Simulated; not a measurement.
**How many bands does the GW gap of Ta3N5 (Cmcm) need?**

Wanted: a G0W0 gap for Ta3N5 (Cmcm) that is converged in bands and cutoff, or an estimate of the limit.

Main program and level: unnamed code; G0W0 on PBE, plane waves, PAW.

## (1) The structure

Symmetry: Cmcm, No. 63, orthorhombic system. The conventional cell has a = 3.886 Å, b = 10.212 Å, c = 10.262 Å, α = 90.00°, β = 90.00°, γ = 90.00°. Ta has 6 N at 2.04 to 2.14 Å nearest. Nearest to Ta lie 6 N at 1.96 to 2.24 Å. Nearest to N lie 4 Ta at 2.06 to 2.22 Å. Nearest to N lie 3 Ta at 1.96 to 2.04 Å. Nearest to N lie 4 Ta at 2.03 to 2.24 Å. Farther neighbours and most contacts between anions are not listed.

As a file:

```xyz
16
Lattice="1.9431 -5.1059 0.0000 1.9431 5.1059 0.0000 0.0000 0.0000 10.2624" Properties=species:S:1:pos:R:3 pbc="T T T"
Ta    1.9431   -3.0932    2.5656
Ta    1.9431    3.0932    7.6968
Ta    1.9431   -3.7319    5.7373
Ta    1.9431    3.7319    0.6061
Ta    1.9431    3.7319    4.5251
Ta    1.9431   -3.7319    9.6563
N     1.9431    2.6879    2.5656
N     1.9431   -2.6879    7.6968
N     1.9431   -4.6258    1.2263
N     1.9431    4.6258    6.3575
N     1.9431    4.6258    9.0361
N     1.9431   -4.6258    3.9049
N     1.9431   -1.9543    0.7572
N     1.9431    1.9543    5.8884
N     1.9431    1.9543    9.5052
N     1.9431   -1.9543    4.3740
```

The cell and positions come from the Crystallography Open Database and are kept as given unless a step says otherwise. Spin-orbit coupling is left out unless a step names it. The default PAW set here is soft_2. Its files were made with PBE.

## (2) 300 empty bands, screening to 75 eV

G0W0 replaces the xc potential by the self-energy, built once from these orbitals. Only a window of levels is corrected, while the sums run over the empty bands that the input names.

File input.yaml:

```yaml
crystal:
  lattice:
    - [1.9431, -5.1059, 0.0]
    - [1.9431, 5.1059, 0.0]
    - [0.0, 0.0, 10.2624]
  atoms:
    - { symbol: Ta, position: [0.8029, 0.1971, 0.25] }
    - { symbol: Ta, position: [0.1971, 0.8029, 0.75] }
    - { symbol: Ta, position: [0.86545, 0.13455, 0.55906] }
    - { symbol: Ta, position: [0.13455, 0.86545, 0.05906] }
    - { symbol: Ta, position: [0.13455, 0.86545, 0.44094] }
    - { symbol: Ta, position: [0.86545, 0.13455, 0.94094] }
    - { symbol: "N", position: [0.23678, 0.76322, 0.25] }
    - { symbol: "N", position: [0.76322, 0.23678, 0.75] }
    - { symbol: "N", position: [0.95299, 0.04701, 0.11949] }
    - { symbol: "N", position: [0.04701, 0.95299, 0.61949] }
    - { symbol: "N", position: [0.04701, 0.95299, 0.88051] }
    - { symbol: "N", position: [0.95299, 0.04701, 0.38051] }
    - { symbol: "N", position: [0.69138, 0.30862, 0.07378] }
    - { symbol: "N", position: [0.30862, 0.69138, 0.57378] }
    - { symbol: "N", position: [0.30862, 0.69138, 0.92622] }
    - { symbol: "N", position: [0.69138, 0.30862, 0.42622] }
kpoints:
  mp_grid: { grid: [4, 4, 2] }
hamiltonian:
  xc: pbe
scf:
  occupations: { method: fixed }
gw:
  n_empty_bands: 300
  ecut_chi: 75.0
  qp_bands: [v4, c4]
  qp_kpoints: band_edges
  screening: { model: contour_deformation }
```

Run with:

```sh
$ dft run input.yaml --threads 3 --pin off --max-ram 64512MiB --backend cuda --events-out ev --progress --plain --runs-dir out --devices 1 --max-vram 24GiB  # rebuilt from the run's record
```

Numbers of over 12 decimals in the logs are rounded to 6 here.

Log:

```text
GPUs: using 1 of 1 available (devices: 1).
Engine: dft, x86_64-unknown-linux-gnu
Pseudopotentials: kind: paw
Pseudopotential: Ta, paw, valence charge 13, recommended cutoff 420 eV (normal), Ta.paw
Pseudopotential: N, paw, valence charge 5, recommended cutoff 420 eV (normal), N.paw
Functional definition: PBE
  parameter kappa = 0.804
  parameter beta = 0.066725
  exchange = pbe_x(kappa = kappa, mu = beta*pi^2/3)
  correlation = pbe_c(beta = beta)
device memory: the entry about to start is reckoned to put 4.5 GiB on a device that reports 67.7 GiB free (of which the cap on the GPU budget leaves the run 24.0 GiB)
GPU FFT provider: cuFFT
GPU libraries: cuBLAS 13.8.2, cuFFT 12.4.0, cuSOLVER 12.3.4
Crystal: 16 atoms, lattice volume = 203.632 Å³
Basis set: ecut = 420 eV, 3985 PW (Γ)
Bands: 80, of which v1, the nominal top of the filled ones, is band 64 counted from 1 (63 counted from 0)
Symmetry: 8 space group operations
Space group: Cmcm (ITA 63), of the structure as read, at distance tolerance 5.9e-5 Å
k-points: 14 of 32
Non-local potential: Ta, projectors of the file, l = 0: 3, l = 1: 2, l = 2: 2, l = 3: 1
Non-local potential: N, projectors of the file, l = 0: 2, l = 1: 2, l = 2: 1
PAW form: soft (Blöchl's): semilocal exchange-correlation on the pseudo side does not see the compensation charge
PAW one-centre angular grid: Ta, 590 points (default); XC on 64 Gauss nodes
PAW one-centre angular grid: N, 110 points (default); XC on 64 Gauss nodes
Initial density: superposition of atomic densities (neutral atoms: chi_scale 0, normalization atom), corrected by the library's trained network
Initial wavefunctions: pseudopotential atomic-orbital guess
GPU buffer pool allocated for 115200 grid points (all kernels)
GPU transforms: local potential and band sums: pruned to the plane-wave sphere, on 40×40×72
Functional: x = pbe(κ = 0.804, μ = 0.219515), c = pbe(β = 0.066725)
SCF iter   1: F=—  HF=-63450.146018 eV  |F-HF|=—  |Δ(HF+E_count)|=         —  Δρ=7.61e-3  dr2=1.04e-1  ethr=1.77e-3  ⟨swp⟩=5.0  Hψ=3872  notcnv=0  defer=188
preconditioner: auto → Resta (q_TF=auto, 2.525 Å⁻¹)  ε∞=7.2  [insulator: Δε(μ)=1.334 eV  Ē_g=9.381 eV  n_scr=56 (ndim 8)  ℏωp=23.3 eV  f_vac=0.062  ε∞_Penn≈7.2]
SCF iter   2: F=—  HF=-63450.126925 eV  |F-HF|=—  |Δ(HF+E_count)|=   1.91e-2  Δρ=3.54e-3  dr2=1.17e-2  ethr=8.11e-5  ⟨swp⟩=2.0  Hψ=1788  notcnv=0  defer=196
SCF iter   3: F=—  HF=-63450.126979 eV  |F-HF|=—  |Δ(HF+E_count)|=   5.40e-5  Δρ=1.70e-3  dr2=3.42e-3  ethr=9.10e-6  ⟨swp⟩=2.1  Hψ=1405  notcnv=0  defer=196
SCF iter   4: F=—  HF=-63450.127246 eV  |F-HF|=—  |Δ(HF+E_count)|=   2.67e-4  Δρ=2.57e-4  dr2=1.20e-4  ethr=2.68e-6  ⟨swp⟩=2.0  Hψ=1514  notcnv=0  defer=196
SCF iter   5: F=—  HF=-63450.127282 eV  |F-HF|=—  |Δ(HF+E_count)|=   3.56e-5  Δρ=1.30e-4  dr2=4.90e-5  ethr=9.37e-8  ⟨swp⟩=2.0  Hψ=1545  notcnv=0  defer=169
SCF iter   6: F=—  HF=-63450.127287 eV  |F-HF|=—  |Δ(HF+E_count)|=   4.89e-6  Δρ=3.96e-5  dr2=6.10e-6  ethr=3.83e-8  ⟨swp⟩=2.0  Hψ=1412  notcnv=0  defer=135
SCF iter   7: F=—  HF=-63450.127289 eV  |F-HF|=—  |Δ(HF+E_count)|=   2.55e-6  Δρ=1.12e-5  dr2=4.29e-7  ethr=4.77e-9  ⟨swp⟩=2.0  Hψ=1412  notcnv=0  defer=135
SCF iter   8: F=-63450.127290 eV  HF=-63450.127290 eV  |F-HF|=3.65e-8  |Δ(HF+E_count)|=   4.78e-7  Δρ=2.83e-6  dr2=2.91e-8  ethr=7.81e-11  ⟨swp⟩=12.2  Hψ=4376  notcnv=0
SCF 1 converged in 8 iterations: F = -63450.127290 eV  dr2 = 2.91e-8
  greatest PAW one-centre occupation: 0.999 electrons in one spin orbital (limit 2), on the Ta atom at site 5 (counted from 0), in its partial waves of l = 0
device memory: the entry about to start is reckoned to put 5.5 GiB (of the 5.6 GiB reckoned in all, the device holds 0.1 GiB already) on a device that reports 68.2 GiB free (of which the cap on the GPU budget leaves the run 23.9 GiB)
NSCF: frozen V_eff on 14 k-points
the band table was solved once the SCF had ended and its energy, with any forces and stress, was formed, with the checks that follow a solve (4438 applications of the Hamiltonian). They found nothing against the state; the energy, forces and stress were not computed again (output.eigenvalues in the input reference)
device memory: the entry about to start is reckoned to put 4.9 GiB on a device that reports 68.3 GiB free (of which the cap on the GPU budget leaves the run 24.0 GiB)
NSCF: frozen V_eff on 14 k-points
G₀W₀ screening: q 1/14
[... further progress lines ...]
device memory: the entry about to start is reckoned to put 1.3 GiB on a device that reports 65.7 GiB free (of which the cap on the GPU budget leaves the run 24.0 GiB)
NSCF: frozen V_eff on 1 k-points
device memory: the entry about to start is reckoned to put 1.3 GiB on a device that reports 65.7 GiB free (of which the cap on the GPU budget leaves the run 24.0 GiB)
NSCF: frozen V_eff on 1 k-points
SCF converged after 8 iterations
Free energy (F): -63450.127290 eV
Harris-Foulkes:  -63450.127290 eV  (|F-HF|=3.65e-8)
Internal energy: -63450.127290 eV  (E = F + TS)
E sigma→0 (E₀):  -63450.127290 eV
Fermi energy:    11.948418 eV
--- Per-component energies (eV) ---
  E_band       = -990.903166
  E_kinetic    = 3498.437049
  E_local      = -7472.656846  (includes V_loc(G=0)·N_el)
  E_nonlocal   = 543.866272
  E_hartree    = 2648.565138
  E_xc         = -1911.651647
  E_vxc        = -1987.523114  (∫ρ·V_xc dr)
  E_paw        = -51653.250502  (= ΣΔE_a)
  E_vpaw       = -870.164069  (= ΣTr[D̂ρ^β])
  E_aug_tail   = 0.001783  (compensation charges beyond the density's cutoff)
  E_ewald      = -9103.438537
  E_smearing   = -0.000000  (= −TS)
  E_closure    = -0.000000  (closes the sum)
  Σ components = -63450.127290   (vs F -63450.127290, Δ=0.00e0)
--- Band table (eV; the first three rows and the last of 14) ---
  k-point 0: bands = [... 60 lower, 11.1429, 11.4518, 11.6803, 11.9484, 13.4463, 13.7568, 14.1455, 14.4577, ... 12 higher]
  k-point 1: bands = [... 60 lower, 11.2494, 11.2494, 11.4189, 11.4189, 13.6297, 13.6297, 14.5215, 14.5215, ... 12 higher]
  k-point 2: bands = [... 60 lower, 11.0654, 11.1988, 11.3537, 11.8586, 13.9685, 14.5524, 14.6950, 14.8948, ... 12 higher]
  k-point 13: bands = [... 60 lower, 10.7828, 10.7828, 11.3715, 11.3715, 13.5783, 13.5783, 14.7007, 14.7007, ... 12 higher]
--- G₀W₀: contour deformation, 7 samples at zero and on the imaginary axis and 1 off it, 32 q-points, 300 empty bands' worth ---
  eigenvalues of the whole cell's RPA ε∞ on this k-mesh (on a slab, of 1 + 4πα/V) = 10.4051, 10.4197, 12.9236; static W/v taken at q = 0 is 0.087024
  gw.qp_kpoints: band_edges: 13 of 14 stored k-points solved, in 1 pass; an edge of the gap read off the rows below is read off those points alone
    valence top: of the k-points left out ik 7 came nearest to being solved in a further pass, in band 64 (counted from 1, as in the quasiparticle table): it holds the edge there only if its correction is more favourable than any solved in that band by at least 0.850 eV; those differ by 0.120 eV
    conduction bottom: of the k-points left out ik 7 came nearest to being solved in a further pass, in band 66 (counted from 1, as in the quasiparticle table): it holds the edge there only if its correction is more favourable than any solved in that band by at least 1.102 eV; those differ by 0.138 eV
    ik  band        ε_KS         Σx   Σc(E_QP)       V_xc       Z   E_QP_lin       E_QP  E_QP is
     0    61     11.1429   -21.2686     3.2321   -18.1515  0.7495    11.2578    11.2581  root
     0    62     11.4518   -21.6288     3.2757   -18.5266  0.7499    11.6247    11.6252  root
     0    63     11.6803   -22.5229     3.3649   -19.4031  0.7569    11.9244    11.9253  root
     0    64     11.9484   -21.4148     2.8755   -18.7960  0.7564    12.2042    12.2051  root
     0    65     13.4463   -13.2793    -4.4202   -18.3331  0.7796    14.0870    14.0800  root
     0    66     13.7568   -13.7478    -4.2807   -18.6958  0.7759    14.4321    14.4240  root
     0    67     14.1455   -13.5302    -4.3583   -18.5527  0.7757    14.8181    14.8098  root
     0    68     14.4577   -13.1757    -4.9330   -18.7799  0.7676    15.1390    15.1289  root
     1    61     11.2494   -21.6215     3.3155   -18.4583  0.7489    11.4013    11.4017  root
     1    62     11.2494   -21.6215     3.3155   -18.4583  0.7489    11.4013    11.4017  root
     1    63     11.4189   -21.8530     3.2742   -18.7540  0.7551    11.5936    11.5941  root
     1    64     11.4189   -21.8530     3.2742   -18.7540  0.7551    11.5936    11.5941  root
     1    65     13.6297   -13.6984    -4.2667   -18.6229  0.7769    14.2951    14.2874  root
     1    66     13.6297   -13.6984    -4.2667   -18.6229  0.7769    14.2951    14.2874  root
     1    67     14.5215   -13.4094    -4.4473   -18.5409  0.7727    15.2154    15.2057  root
     1    68     14.5215   -13.4094    -4.4473   -18.5409  0.7727    15.2154    15.2057  root
     2    61     11.0654   -21.2768     3.2747   -18.1164  0.7483    11.1796    11.1799  root
     2    62     11.1988   -20.7627     2.8917   -18.0136  0.7510    11.3411    11.3414  root
     2    63     11.3537   -21.3364     3.1812   -18.3189  0.7509    11.5169    11.5174  root
     2    64     11.8586   -21.4816     3.0311   -18.6665  0.7545    12.0740    12.0747  root
     2    65     13.9685   -13.4375    -4.2986   -18.3896  0.7784    14.6296    14.6220  root
     2    66     14.5524   -13.6151    -4.4079   -18.7481  0.7679    15.2886    15.2775  root
     2    67     14.6950   -12.7842    -4.5287   -17.9578  0.7744    15.3486    15.3399  root
     2    68     14.8948   -13.8521    -4.7570   -19.3552  0.7620    15.6540    15.6407  root
[...]
13    61     10.7828   -21.3777     3.4343   -18.0012  0.7460    10.8406    10.8407  root
    13    62     10.7828   -21.3777     3.4343   -18.0012  0.7460    10.8406    10.8407  root
    13    63     11.3715   -21.5505     3.2459   -18.4767  0.7507    11.5431    11.5436  root
    13    64     11.3715   -21.5505     3.2459   -18.4767  0.7507    11.5431    11.5436  root
    13    65     13.5783   -13.5316    -4.2560   -18.4226  0.7766    14.2204    14.2133  root
    13    66     13.5783   -13.5316    -4.2560   -18.4226  0.7766    14.2204    14.2133  root
    13    67     14.7007   -13.2372    -4.2616   -18.2011  0.7719    15.4129    15.4030  root
    13    68     14.7007   -13.2372    -4.2616   -18.2011  0.7719    15.4129    15.4030  root
```

The job ended after 19 s (1 × NVIDIA H100 80GB HBM3 (shared by 3 runs) with 3 threads of AMD EPYC 7R13 (Zen 3), shared host; peak memory 1.7 GiB).

This step gave:

```yaml
bands_summed: 364
rpa_eps_infinity_on_this_mesh_eigenvalues: 10.41, 10.42, 12.92
plane_waves_in_the_screening_matrix: 299
q_points_in_the_mesh: 32
g0w0_gap_on_the_mesh: 1.599 eV
k_of_the_valence_top: 0, 0, 0
k_of_the_conduction_bottom: -0.5, -0.5, 0
starting_gap_on_the_mesh: 1.262 eV
z_at_the_valence_top: 0.7564
z_at_the_conduction_bottom: 0.7826
least_direct_g0w0_gap_on_the_computed_points: 1.843 eV
```

The gap on the mesh goes from 1.26 eV to 1.60 eV, a correction of +0.34 eV. Between the two edge states, bare exchange in place of the xc potential would open the gap by 7.62 eV, and correlation takes back 7.28 eV.

(Continued in part 2 of 2.)

[Paths, hosts, dates, memory and timing lines, banners, echoed tables and standing remarks are left out of the program output.]

[Logs are printed without paths, hosts, clocks, repeated set-up lines and the standing remarks that a program may print on its own settings, such as how far it seeks lower states.]

[Runs of the session that timed out or met a known fault of the program may be left out.]

[Cells called generated may have been cut or substituted from an entry of the Crystallography Open Database or the Materials Project.]

[Hosts, paths, dates, database ids (printed as entryN), source tags and the programs' standing remarks are cut or masked in the printed files.]
